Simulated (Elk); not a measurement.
**Collinear magnetic orders of NaFeO2 with Elk**

Wanted: the moments of NaFeO2 and the energy of each order that was tried.

Program: Elk 11.2.3 (patched build). Level of theory: PBEsol; all-electron APW+lo, Dirac cores, scalar-relativistic bands. Results are calculated unless marked as measured.

The database entry behind the starting cell differs from later determinations by our own check (an axis about 1.0 % short against later determinations), so it need not match the best structure at ambient conditions.

### Step 1. The structure

Symmetry: R-3m, No. 166, trigonal system. Conventional cell: a = 3.019 Å, b = 3.019 Å, c = 15.934 Å, α = 90.00°, β = 90.00°, γ = 120.00°. Nearest to Na lie 6 O at 2.49 Å. Fe has 6 O at 1.95 Å nearest. Nearest to O lie 3 Fe at 1.95 Å and 3 Na at 2.49 Å. Farther neighbours and most contacts between anions are not listed.

Structure file:

```cif
data_structure
_symmetry_space_group_name_H-M 'R-3m:H'
_symmetry_Int_Tables_number 166
_cell_length_a 3.0187
_cell_length_b 3.0187
_cell_length_c 15.9341
_cell_angle_alpha 90.000
_cell_angle_beta 90.000
_cell_angle_gamma 120.000
_cell_volume 125.75
loop_
_atom_site_label
_atom_site_type_symbol
_atom_site_symmetry_multiplicity
_atom_site_Wyckoff_symbol
_atom_site_fract_x
_atom_site_fract_y
_atom_site_fract_z
_atom_site_occupancy
Na1 Na 3 a 0.00000 0.00000 0.00000 1
Fe1 Fe 3 b 0.33333 0.66667 0.16667 1
O1 O 6 c 0.66667 0.33333 0.11133 1
```

### Step 2. Run 1 (ferro +)

The parallel start comes first: it fits the smallest cell, keeps the most symmetry and shows whether parallel moments form.

Moments are seeded by fields in the spheres (the last three columns under atoms), set against the wanted direction and reduced each loop.

elk.in reads:

```
tasks
  0

xctype
  22

reducebf
  0.6

epsengy
  1e-05

maxscl
  100

rgkmax
  7.0

nempty
  8

swidth
  0.003

lmaxi
  3

spinpol
  .true.

sppath
  './'

avec
  2.85229378949 1.64677258704 10.03700906533
  -2.85229378949 1.64677258704 10.03700906533
  0.00000000000 -3.29354517426 10.03700906533

atoms
  3
  'Na.in'
  1
  0.0000000000 0.0000000000 0.0000000000   0.000000 0.000000 0.000000
  'Fe.in'
  1
  0.5000000000 0.5000000000 0.5000000000   0.000000 0.000000 -0.300000
  'O.in'
  2
  0.7780000000 0.7780000000 0.7780000000   0.000000 0.000000 0.000000
  0.2220000000 0.2220000000 0.2220000000   0.000000 0.000000 0.000000

ngridk
  8 8 8
```

On the command line:

```bash
OMP_NUM_THREADS=4 elk
```

Numbers of over 12 decimals in the logs are rounded to 6 here.

The program printed:

```text
Warning(init1): few empty states an atom for a second variation :    8.000000000
 they are its basis, with spin, DFT+U, afieldc (12 by default), in Hartree-Fock and RDMFT; 30 and more for pressures

--- INFO.OUT ---
┌─────────────────────────┐
│ Elk code version 11.2.3 │
└─────────────────────────┘

All units are atomic (Hartree, Bohr, etc.)

┌─────────────────────────────────────────────────┐
│ Ground-state run starting from atomic densities │
└─────────────────────────────────────────────────┘

Lattice vectors :
   2.852293789       1.646772587       10.03700907
  -2.852293789       1.646772587       10.03700907
   0.000000000      -3.293545174       10.03700907

Reciprocal lattice vectors :
   1.101426741      0.6359090256      0.2086672522
  -1.101426741      0.6359090256      0.2086672522
 -0.5857741082E-17  -1.271818051      0.2086672522

Unit cell volume      :    282.8677604
Brillouin zone volume :   0.8769122824

Muffin-tin inner radius fraction :   0.1000000000E-01

Nuclei treated as point charges

Species : 1 (Na)
 parameters loaded from : Na.in
 name : sodium
 nuclear charge    :   -11.00000000
 electronic charge :    11.00000000
 atomic mass :    41907.78703
 muffin-tin radius :    2.200000000
 number of radial points in muffin-tin :    793
 inner part over the whole radius :   0.9883648912E-02
 number on inner part of muffin-tin    :    551
 approximate nuclear radius :   0.5574345702E-04
 number of mesh points to nuclear radius :    238
 atomic positions (lattice), magnetic fields (Cartesian) :
  1 :   0.00000000  0.00000000  0.00000000    0.00000000  0.00000000  0.00000000

Species : 2 (Fe)
 parameters loaded from : Fe.in
 name : iron
 nuclear charge    :   -26.00000000
 electronic charge :    26.00000000
 atomic mass :    101799.2075
 muffin-tin radius :    2.080570886
 number of radial points in muffin-tin :    993
 inner part over the whole radius :   0.9850410839E-02
 number on inner part of muffin-tin    :    697
 approximate nuclear radius :   0.7160107270E-04
 number of mesh points to nuclear radius :    335
 atomic positions (lattice), magnetic fields (Cartesian) :
  1 :   0.50000000  0.50000000  0.50000000    0.00000000  0.00000000 -0.30000000

Species : 3 (O)
 parameters loaded from : O.in
 name : oxygen
 nuclear charge    :   -8.000000000
 electronic charge :    8.000000000
 atomic mass :    29165.12205
 muffin-tin radius :    1.560428165
 number of radial points in muffin-tin :    593
 inner part over the whole radius :   0.9911600907E-02
 number on inner part of muffin-tin    :    406
 approximate nuclear radius :   0.5115538663E-04
 number of mesh points to nuclear radius :    175
 atomic positions (lattice), magnetic fields (Cartesian) :
  1 :  -0.22200000 -0.22200000 -0.22200000    0.00000000  0.00000000  0.00000000
  2 :   0.22200000  0.22200000  0.22200000    0.00000000  0.00000000  0.00000000

Total number of atoms per unit cell :    4
Total muffin-tin volume :    114.1588139
 ratio of muffin-tin to unit cell volume :   0.4035766172

Spin treatment :
 spin-polarised
 global magnetic field (Cartesian) :    0.000000000       0.000000000       0.000000000
 collinear magnetisation in z-direction

Number of Bravais lattice symmetries :   12
Number of crystal symmetries         :   12
Crystal has inversion symmetry
Real symmetric eigensolver will be used

k-point grid :      8     8     8
k-point offset :    0.000000000       0.000000000       0.000000000
k-point set is reduced with full crystal symmetry group
Total number of k-points :       65

Muffin-tin radius times maximum |G+k| :    7.000000000
 using average radius
Maximum |G+k| for APW functions       :    3.783054158
Maximum (1/2)|G+k|²                   :    7.155749380
Maximum |G| for potential and density :    12.00000000
Constant for pseudocharge density :    7
 order of it for each species :   14  14  14
 order of it for pair densities of each species (exact exchange by exxq0 0: 14) :   14  12   5
Radial integration step length :    1

G-vector grid sizes :     42    42    42
Number of G-vectors :     8241

Maximum angular momentum used for
 APW functions            :    8
 outer part of muffin-tin :    6
 inner part of muffin-tin :    3

Total nuclear charge    :   -53.00000000
Total core charge       :    16.00000000
Total valence charge    :    37.00000000
Total excess charge     :    0.000000000
Total electronic charge :    53.00000000

Effective Wigner radius, rₛ :    1.084109103

Number of empty states         :     32
Total number of valence states :    102
Total number of core states    :     16

Third-order local-orbitals added for an l without core states : T
Total number of local-orbitals :     50

Exchange-correlation functional :     22     0     0
 PBEsol, Phys. Rev. Lett. 100, 136406 (2008)
 gradient requirement :    1
 generalised gradient approximation (GGA)

Smearing type :    3
 Fermi-Dirac
Smearing width :   0.3000000000E-02
Effective electronic temperature (K) :    947.3250744

Mixing type :    3
 Broyden mixing, J. Phys. A: Math. Gen. 17, L317 (1984)

Kohn-Sham potential initialised from atomic data

┌──────────────────────────────┐
│ Self-consistent loop started │
└──────────────────────────────┘

┌─────────────────┐
│ Loop number : 1 │
└─────────────────┘

Energies :
 Fermi                       :     0.127892
 sum of occupied eigenvalues :     -901.43151735751
 electron kinetic            :      1599.2808114845
 core electron kinetic       :      1376.7935657019
 Coulomb                     :     -3097.8777548745
 Coulomb potential           :     -2388.5405636434
 nuclear-nuclear             :     -249.97851087971
 electron-nuclear            :     -3315.6523819638
 Hartree                     :      467.75313796906
 Madelung                    :     -1903.6074730527
 xc potential                :     -112.00238853306
 xc effective B-field        :    -0.212586
 external B-field            :      0.000000
 exchange                    :     -83.018513656097
 correlation                 :     -2.473799
 electron entropic           :    -0.40790154047100E-02
 total energy                :     -1584.0933346967
 (external B-field energy excluded from total)

Density of states at Fermi energy :    143.9112085
 (states/Hartree/unit cell)

Estimated indirect band gap :   0.2127189350E-03
 from k-point 8 to k-point 36
Estimated direct band gap   :   0.1853836188E-02
 at k-point 10

Charges :
 core                        :    16.00000000
 valence                     :    37.00000000
 interstitial                :    4.279766203
 muffin-tins (core leakage)
  species : 1 (Na)
   atom 1                    :    10.02190569     ( -0.9715865401E-07)
  species : 2 (Fe)
[...]
total in muffin-tins        :    48.72023380
 total calculated charge     :    52.99772273
 total charge                :    53.00000000
 error                       :   0.2277270493E-02

Moments :
 interstitial                :   0.1838124580
 muffin-tins
  species : 1 (Na)
   atom 1                    :   0.6173385015E-02
  species : 2 (Fe)
   atom 1                    :    3.187074688
  species : 3 (O)
   atom 1                    :   0.9370613674E-01
   atom 2                    :   0.9370613674E-01
 total in muffin-tins        :    3.380660347
 total moment                :    3.564472805

┌─────────────────┐
│ Loop number : 2 │
└─────────────────┘

Energies :
 Fermi                       :     0.127325
 sum of occupied eigenvalues :     -901.42258183950
 electron kinetic            :      1597.1602419440
 core electron kinetic       :      1375.6932666284
 Coulomb                     :     -3097.9771608258
 Coulomb potential           :     -2388.3935335952
 nuclear-nuclear             :     -249.97851087971
 electron-nuclear            :     -3315.9970124230
 Hartree                     :      467.99836247686
 Madelung                    :     -1903.7803940282
 xc potential                :     -110.04116773962
 xc effective B-field        :    -0.208806
 external B-field            :      0.000000
 exchange                    :     -83.016135116168
 correlation                 :     -2.474396
 electron entropic           :    -0.40533232916436E-02
 total energy                :     -1586.3115034570
 (external B-field energy excluded from total)

Density of states at Fermi energy :    142.2625954
 (states/Hartree/unit cell)

Estimated indirect band gap :   0.3932815839E-03
 from k-point 14 to k-point 15
Estimated direct band gap   :   0.2366003079E-02
 at k-point 10

Charges :
 core                        :    16.00000000
 valence                     :    37.00000000
 interstitial                :    4.288673836
 muffin-tins (core leakage)
  species : 1 (Na)
   atom 1                    :    10.02299062     ( -0.9715865223E-07)
  species : 2 (Fe)
   atom 1                    :    23.71528333     ( -0.2176077381E-06)
  species : 3 (O)
   atom 1                    :    7.486526111     ( -0.8514018868E-07)
   atom 2                    :    7.486526111     ( -0.8514018868E-07)
 total in muffin-tins        :    48.71132616
 total calculated charge     :    52.99772389
 total charge                :    53.00000000
 error                       :   0.2276106776E-02

Moments :
 interstitial                :   0.1797476061
 muffin-tins
  species : 1 (Na)
   atom 1                    :   0.6112251463E-02
  species : 2 (Fe)
   atom 1                    :    3.158960951
  species : 3 (O)
   atom 1                    :   0.9267949643E-01
   atom 2                    :   0.9267949643E-01
 total in muffin-tins        :    3.350432195
 total moment                :    3.530179801

RMS change in Kohn-Sham potential (target) :    3.336046526     (  0.1000000000E-05)
Absolute change in total energy (target)   :    2.218168760     (  0.1000000000E-04)

[... loops 3 to 18 left out ...]

┌──────────────────┐
│ Loop number : 19 │
└──────────────────┘

Energies :
 Fermi                       :     0.218387
 sum of occupied eigenvalues :     -896.11163778214
 electron kinetic            :      1600.2975306552
 core electron kinetic       :      1376.8298670816
 Coulomb                     :     -3098.7766344074
 Coulomb potential           :     -2384.9516856693
 nuclear-nuclear             :     -249.97851087971
 electron-nuclear            :     -3321.0187366538
 Hartree                     :      472.22061312607
 Madelung                    :     -1906.3007915728
 xc potential                :     -111.43783467546
 xc effective B-field        :    -0.19647858921812E-01
 external B-field            :      0.000000
 exchange                    :     -82.783052884575
 correlation                 :     -2.492988
 electron entropic           :    -0.25355984173326E-02
 total energy                :     -1583.7576806540
 (external B-field energy excluded from total)

Density of states at Fermi energy :    88.18892324
 (states/Hartree/unit cell)

Estimated indirect band gap :   0.3704141191E-05
 from k-point 43 to k-point 16
Estimated direct band gap   :   0.4613267743E-02
 at k-point 57

Charges :
 core                        :    16.00000000
 valence                     :    37.00000000
 interstitial                :    4.602881922
 muffin-tins (core leakage)
  species : 1 (Na)
   atom 1                    :    10.07802052     ( -0.9715865401E-07)
  species : 2 (Fe)
   atom 1                    :    24.32877843     ( -0.2176088021E-06)
  species : 3 (O)
   atom 1                    :    6.995159567     ( -0.8289024711E-07)
   atom 2                    :    6.995159567     ( -0.8289024711E-07)
 total in muffin-tins        :    48.39711808
 total calculated charge     :    52.99769019
 total charge                :    53.00000000
 error                       :   0.2309811261E-02

Moments :
 interstitial                :   0.3462614678E-01
 muffin-tins
  species : 1 (Na)
   atom 1                    :  -0.6354276754E-03
  species : 2 (Fe)
   atom 1                    :   0.9176338644
  species : 3 (O)
   atom 1                    :   0.2380347429E-01
   atom 2                    :   0.2380347429E-01
 total in muffin-tins        :   0.9646053853
 total moment                :   0.9992315321

RMS change in Kohn-Sham potential (target) :   0.3822022501E-06 (  0.1000000000E-05)
Absolute change in total energy (target)   :   0.4199086106E-05 (  0.1000000000E-04)

Convergence targets achieved

┌──────────────────┐
│ Loop number : 20 │
└──────────────────┘

Energies :
 Fermi                       :     0.218387
 sum of occupied eigenvalues :     -896.11164034631
 electron kinetic            :      1600.2975359181
 core electron kinetic       :      1376.8298655367
 Coulomb                     :     -3098.7766418888
 Coulomb potential           :     -2384.9516772897
 nuclear-nuclear             :     -249.97851087971
 electron-nuclear            :     -3321.0187600300
 Hartree                     :      472.22062902094
 Madelung                    :     -1906.3008032440
 xc potential                :     -111.43785105009
 xc effective B-field        :    -0.19647809754320E-01
 external B-field            :      0.000000
 exchange                    :     -82.783053373603
 correlation                 :     -2.492988
 electron entropic           :    -0.25355997267584E-02
 total energy                :     -1583.7576833819
 (external B-field energy excluded from total)

Density of states at Fermi energy :    88.18894811
 (states/Hartree/unit cell)

Estimated indirect band gap :   0.3705957557E-05
 from k-point 43 to k-point 16
Estimated direct band gap   :   0.4613229097E-02
 at k-point 57

Charges :
 core                        :    16.00000000
 valence                     :    37.00000000
 interstitial                :    4.602881810
 muffin-tins (core leakage)
  species : 1 (Na)
   atom 1                    :    10.07802052     ( -0.9715865801E-07)
  species : 2 (Fe)
   atom 1                    :    24.32877940     ( -0.2176087861E-06)
  species : 3 (O)
   atom 1                    :    6.995159139     ( -0.8288995179E-07)
   atom 2                    :    6.995159139     ( -0.8288995179E-07)
 total in muffin-tins        :    48.39711819
 total calculated charge     :    52.99769019
 total charge                :    53.00000000
 error                       :   0.2309810891E-02

Moments :
 interstitial                :   0.3462650838E-01
 muffin-tins
  species : 1 (Na)
   atom 1                    :  -0.6353754977E-03
  species : 2 (Fe)
   atom 1                    :   0.9176330557
  species : 3 (O)
   atom 1                    :   0.2380363111E-01
   atom 2                    :   0.2380363111E-01
 total in muffin-tins        :   0.9646049424
 total moment                :   0.9992314508

┌──────────────────────────────┐
│ Self-consistent loop stopped │
└──────────────────────────────┘

Wrote STATE.OUT
```

It took 2.6 min on 4 threads of Arm Neoverse V1, shared host; peak memory 0.38 GiB; 9.9 min of CPU time.

Spin moment in the muffin-tin sphere by atom:

| atom | spin moment in the muffin-tin sphere (μB) |
| --- | --- |
| Na1 | -0.001 |
| Fe2 | 0.918 |
| O3 | 0.024 |
| O4 | 0.024 |

Read from the output:

- density of states at the Fermi level: 3.241 states/eV/cell
- moment between the spheres: 0.03463 μB
- magnetization: 0.9992 μB
- final state: ferromagnetic

After 20 cycles the largest moment stands at 0.918 μB.

(Continued in part 2 of 2.)

[Logs and program files are shortened in this print: banners, set-up blocks, solver, clock and traceback lines can be left out without a mark of their own.]

[Logs are printed without paths, hosts, clocks, repeated set-up lines and the standing remarks that a program may print on its own settings, such as how far it seeks lower states.]

[Hosts, paths, dates, database ids (printed as entryN), source tags and the programs' standing remarks are cut or masked in the printed files.]

[Where a cell is said to come from a database of computed structures, the database is the Materials Project.]
